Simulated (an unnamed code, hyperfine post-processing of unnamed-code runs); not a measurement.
# NaCrGe2O6: paramagnetic NMR shifts, part 2 of 2

Wanted: contact shifts and dipolar anisotropies of 23Na, 17O and 73Ge in paramagnetic NaCrGe2O6 at 320 K.

DFT, PBEsol+U, plane-wave PAW, default files, collinear spin, scalar-relativistic.

So far. Step 2 (The ferromagnetic state): Spin density in the ab plane of the conventional cell at fractional z = 0.225, with atoms of Ge and Cr and Na and O within 0.2 Å of it.

## 3. Reversing single moments

Above the ordering point the moments are not free: their couplings set the Weiss constant, which scales every shift. Reversing one ion measures these couplings, and shows at once how much of each shift that ion sends.

The input, input.yaml:

```yaml
crystal:
  lattice:
    - [4.95755, -4.42205, 0.0]
    - [4.95755, 4.42205, 0.0]
    - [-1.6460647892, 0.0, 5.2054405154]
  atoms:
    - { symbol: Ge, position: [0.3872931211, 0.1929272177, 0.2252694373] }
    - { symbol: Ge, position: [0.8070727823, 0.6127068789, 0.2747305627] }
    - { symbol: Ge, position: [0.6127068789, 0.8070727823, 0.7747305627] }
    - { symbol: Ge, position: [0.1929272177, 0.3872931211, 0.7252694373] }
    - { symbol: Cr, position: [0.9125059992, 0.0874940008, 0.25], spin: -2.4 }
    - { symbol: Cr, position: [0.0874940008, 0.9125059992, 0.75], spin: 2.4 }
    - { symbol: Na, position: [0.6960082102, 0.3039917898, 0.75] }
    - { symbol: Na, position: [0.3039917898, 0.6960082102, 0.25] }
    - { symbol: O, position: [0.3802905659, 0.3501610212, 0.0034186806] }
    - { symbol: O, position: [0.6498389788, 0.6197094341, 0.4965813194] }
    - { symbol: O, position: [0.6197094341, 0.6498389788, 0.9965813194] }
    - { symbol: O, position: [0.3501610212, 0.3802905659, 0.5034186806] }
    - { symbol: O, position: [0.6343017, 0.0822185097, 0.3125600756] }
    - { symbol: O, position: [0.9177814903, 0.3656983, 0.1874399244] }
    - { symbol: O, position: [0.3656983, 0.9177814903, 0.6874399244] }
    - { symbol: O, position: [0.0822185097, 0.6343017, 0.8125600756] }
    - { symbol: O, position: [0.1868444939, 0.0209223021, 0.1288255598] }
    - { symbol: O, position: [0.9790776979, 0.8131555061, 0.3711744402] }
    - { symbol: O, position: [0.8131555061, 0.9790776979, 0.8711744402] }
    - { symbol: O, position: [0.0209223021, 0.1868444939, 0.6288255598] }
magnetization:
  spin_polarized: true
kpoints:
  mp_grid: { grid: [4, 4, 5] }
scf:
  lower_state_search: "off"
  occupations: { method: fermi_dirac, width: 0.02 }
hamiltonian:
  xc: pbesol
  hubbard: [{ species: Cr, l: d, u_eff: 3.7 }]
output:
  efg:
    contact_densities: true
    quadrupole_moments_barn: { Ge: -0.196, Cr: -0.15, Na: 0.104, O: -0.02558 }
  forces: false
```

Run with:

```console
dft run input.yaml --threads 4 --pin off --max-ram 16384MiB --backend cpu --events-out ev --progress --plain --runs-dir out
```

Output:

```text
[a pick of lines, long numbers rounded; other set-up, energy and force rows are left out]
[...]
atom   1  Ge V_zz =    -6.291034   η = 0.4418   by run symmetry: allowed   C_q = +29.8148 MHz
[...]
atom   2  Ge V_zz =    -6.291034   η = 0.4418   by run symmetry: allowed   C_q = +29.8148 MHz
[...]
atom   3  Ge V_zz =    -6.291034   η = 0.4418   by run symmetry: allowed   C_q = +29.8148 MHz
[...]
atom   4  Ge V_zz =    -6.291034   η = 0.4418   by run symmetry: allowed   C_q = +29.8148 MHz
[...]
atom   5  Cr V_zz =    -0.530996   η = 0.9201   by run symmetry: allowed   C_q = +1.9259 MHz
[...]
atom   6  Cr V_zz =    -0.530996   η = 0.9201   by run symmetry: allowed   C_q = +1.9259 MHz
[...]
atom   7  Na V_zz =    +0.997785   η = 0.5671   by run symmetry: allowed   C_q = +2.5091 MHz
[...]
atom   8  Na V_zz =    +0.997785   η = 0.5671   by run symmetry: allowed   C_q = +2.5091 MHz
[...]
atom  10  O  V_zz =   +11.298191   η = 0.5405   by run symmetry: allowed   C_q = -6.9882 MHz
[...]
atom  11  O  V_zz =   +11.298191   η = 0.5405   by run symmetry: allowed   C_q = -6.9882 MHz
[...]
atom  12  O  V_zz =   +11.298191   η = 0.5405   by run symmetry: allowed   C_q = -6.9882 MHz
[...]
atom  13  O  V_zz =   +10.890624   η = 0.2729   by run symmetry: allowed   C_q = -6.7361 MHz
[...]
atom  14  O  V_zz =   +10.890624   η = 0.2729   by run symmetry: allowed   C_q = -6.7361 MHz
[...]
atom  15  O  V_zz =   +10.890624   η = 0.2729   by run symmetry: allowed   C_q = -6.7361 MHz
[...]
atom  16  O  V_zz =   +10.890624   η = 0.2729   by run symmetry: allowed   C_q = -6.7361 MHz
[...]
atom  17  O  V_zz =    +8.545932   η = 0.8789   by run symmetry: allowed   C_q = -5.2858 MHz
[...]
atom  18  O  V_zz =    +8.545932   η = 0.8789   by run symmetry: allowed   C_q = -5.2858 MHz
[...]
atom  19  O  V_zz =    +8.545932   η = 0.8789   by run symmetry: allowed   C_q = -5.2858 MHz
[...]
atom  20  O  V_zz =    +8.545932   η = 0.8789   by run symmetry: allowed   C_q = -5.2858 MHz
[...]
Occupation matrices written to <dir>
```

Wall time 32 s (4 threads of Intel Xeon 6975P-C (Granite Rapids), shared host); peak memory 1.7 GiB.

The parallel state has -33395.8973 eV at zero smearing. Each flip reverses one ion with all its periodic images. It gives an energy and, by half the change of the contact field, the share of that set of ions in each shift at 320 K (ppm; atoms of one site can get unlike shares):

```
atom reversed  energy (eV)  change (meV)         Na        O(1)         O(2)           O(3)            Ge
          Cr5  -33395.8825          14.8  416 / 956  969 / 1100  -2690 / 438  -2970 / -1660  7830 / 18100
```

In mean-field theory Θ = ΔE (S + 1) / (6 S k_B): Θ = 48 K. Couplings between an ion and its own images are missing, but in this cell they lie beyond the nearest magnetic neighbours. Θ = 0 is used for the shifts.

## 4. Cost against result

Spin transfer to the ligands hangs on how far the functional delocalises the open shell, so other levels show how much the fields depend on it.

Contact fields (T) with all moments parallel; times on 4 threads of Intel Xeon 6975P-C (Granite Rapids), shared host.

```
              level  moment (μB)  time     Na   O(1)    O(2)   O(3)    Ge
PBEsol +U Cr 3.7 eV         6.00  17 s  0.392  0.591  -0.644  -1.32  7.41
   LDA +U Cr 4.5 eV         6.00  25 s  0.428  0.568  -0.988  -1.80  6.92
PBEsol +U Cr 2.5 eV         6.00  19 s  0.415  0.668  -0.385  -1.02  8.38
```

## 5. From fields to shifts

The shift is δ = B · g μB (S + 1) / (3 k_B (T − Θ)) with g = 2; at 320 K and Θ = 0 K one tesla gives 3499 ppm. The anisotropy is a sum over point dipoles on the Cr ions, scaled alike; on atoms bound to Cr, spin in their own p shell adds an anisotropy that this leaves out.

```
site  nucleus  δ_iso (ppm)  with the calculated Θ  reduced anisotropy (ppm)  asymmetry
  Na     23Na         1370                   1610                      -503       0.43
O(1)      17O         2070                   2430                      -393       0.50
O(2)      17O        -2250                  -2650                      2780       0.23
O(3)      17O        -4630                  -5440                     -2430       0.65
  Ge     73Ge        25900                  30500                       877       0.41
```

The reduced anisotropy is δ_zz − δ_iso, with zz the principal value farthest from δ_iso. The Weiss constant adds its own doubt: exchange couplings from semilocal functionals with a U can miss even their sign, and a Θ lower by 100 K would lower every shift by 24 %.

23Na MAS at 7.05 T (79.4 MHz), 40 kHz, 320 K; contact and dipolar shift alone, no orbital or quadrupolar part; lines under 1.5 % of the strongest are left out. NMR lines, with heights relative to the strongest:

```
position (ppm)      label  intensity
         364.7      Na -2        1.5
         868.2      Na -1        6.6
        1371.7  Na centre        100
        1875.2      Na +1        8.3
```

17O MAS at 7.05 T (40.7 MHz), 40 kHz, 320 K; contact and dipolar shift alone, no orbital or quadrupolar part; lines under 1.5 % of the strongest are left out. NMR lines, with heights relative to the strongest:

```
position (ppm)        label  intensity
       -7578.3      O(3) -3        1.9
       -6595.7      O(3) -2        8.8
       -5613.1      O(3) -1         19
       -4630.5  O(3) centre         38
       -4218.6      O(2) -2        5.8
       -3647.9      O(3) +1         28
       -3236.0      O(2) -1         34
       -2665.3      O(3) +2        5.8
       -2253.4  O(2) centre         33
       -1270.9      O(2) +1         14
        -288.3      O(2) +2         12
         694.3      O(2) +3        2.7
        2068.4  O(1) centre        100
```

## 6. A run that failed

One trial run was spoilt on purpose (spin-orbit coupling on scalar files).

Changes to input.yaml since step 3:

```diff
@@ -10,4 +10,4 @@
     - { symbol: Ge, position: [0.1929272177, 0.3872931211, 0.7252694373] }
-    - { symbol: Cr, position: [0.9125059992, 0.0874940008, 0.25], spin: -2.4 }
-    - { symbol: Cr, position: [0.0874940008, 0.9125059992, 0.75], spin: 2.4 }
+    - { symbol: Cr, position: [0.9125059992, 0.0874940008, 0.25], spin: 3.0 }
+    - { symbol: Cr, position: [0.0874940008, 0.9125059992, 0.75], spin: 3.0 }
     - { symbol: Na, position: [0.6960082102, 0.3039917898, 0.75] }
@@ -28,2 +28,3 @@
   spin_polarized: true
+  spin_orbit: true
 kpoints:
@@ -33,2 +34,3 @@
   occupations: { method: fermi_dirac, width: 0.02 }
+  max_iter: 80
 hamiltonian:
@@ -36,2 +38,3 @@
   hubbard: [{ species: Cr, l: d, u_eff: 3.7 }]
+  pseudopotentials: { kind: nc }
 output:
@@ -40,2 +43,2 @@
     quadrupole_moments_barn: { Ge: -0.196, Cr: -0.15, Na: 0.104, O: -0.02558 }
-  forces: false
+  forces: true
```

Output:

```text
Error: 3 input errors — fix all and re-run
  1. inconsistent input (magnetization.spin_orbit, magnetization.noncollinear): true requires noncollinear: true — spin–orbit coupling acts on 2-spinor wavefunctions; set both flags
  2. inconsistent input (magnetization.spin_orbit, hamiltonian.pseudopotentials.kind): true requires a fully-relativistic hamiltonian.pseudopotentials.kind (nc_fr or paw_fr), or kind: all_electron without datasets and paw, which then solves Dirac's equation on LAPW. paw_fr resolves this project's PAW files (source: dft) by j as it reads them
```

Elapsed: 0.02 s, on 4 threads; peak memory 0.042 GiB.

The program refused it. It gives no fields.

## 7. Results

| Quantity | Value |
| --- | --- |
| spin of Cr | 1.50 |
| Weiss constant, mean field (rough, not used) | 48 K |
| 23Na contact shift at 320 K, Θ = 0 K | 1370 ppm |
| 17O contact shift at 320 K, Θ = 0 K | 2070, -2250, -4630 ppm |
| 73Ge contact shift at 320 K, Θ = 0 K | 25900 ppm |

What this shows: At 320 K the Cr moments shift 23Na on Na by 1370 ppm, 17O on O(1) by 2070 ppm, 17O on O(2) by -2250 ppm, 17O on O(3) by -4630 ppm and 73Ge on Ge by 25900 ppm, scaled with a pure Curie law. No measured Weiss constant is at hand, and the one from single flips is too rough to scale with, so the shifts are given for a pure Curie law; each 30 K of Θ would move them by about 9 %. The calculated Θ of 48 K would multiply them by 1.18. Over the levels shown that keep the moment, the field at Na runs from 0.392 T (PBEsol +U Cr 3.7 eV) to 0.428 T (LDA +U Cr 4.5 eV). All this holds only well above the ordering temperature and the strongest exchange, neither of which is computed. The orbital (chemical) shift and the pseudocontact shift from g anisotropy are not included. For anions bound to the magnetic ion the point-dipole anisotropy lacks the spin in their own p orbitals, and their lines are broad and relax fast. On O(3) total and valence fields differ by over a quarter of the total (by up to 0.32 times the total); that core part hangs on the functional and on the program's treatment of the cores, and where it exceeds the total neither size nor sign of the shift is settled. The dipole sum is for a spherical crystallite; bulk susceptibility, which broadens real lines, and quadrupolar couplings are left out.

[Logs are printed without paths, hosts, clocks, repeated set-up lines and the standing remarks that a program may print on its own settings, such as how far it seeks lower states.]

[Hosts, paths, dates, database ids (printed as entryN), source tags and the programs' standing remarks are cut or masked in the printed files.]
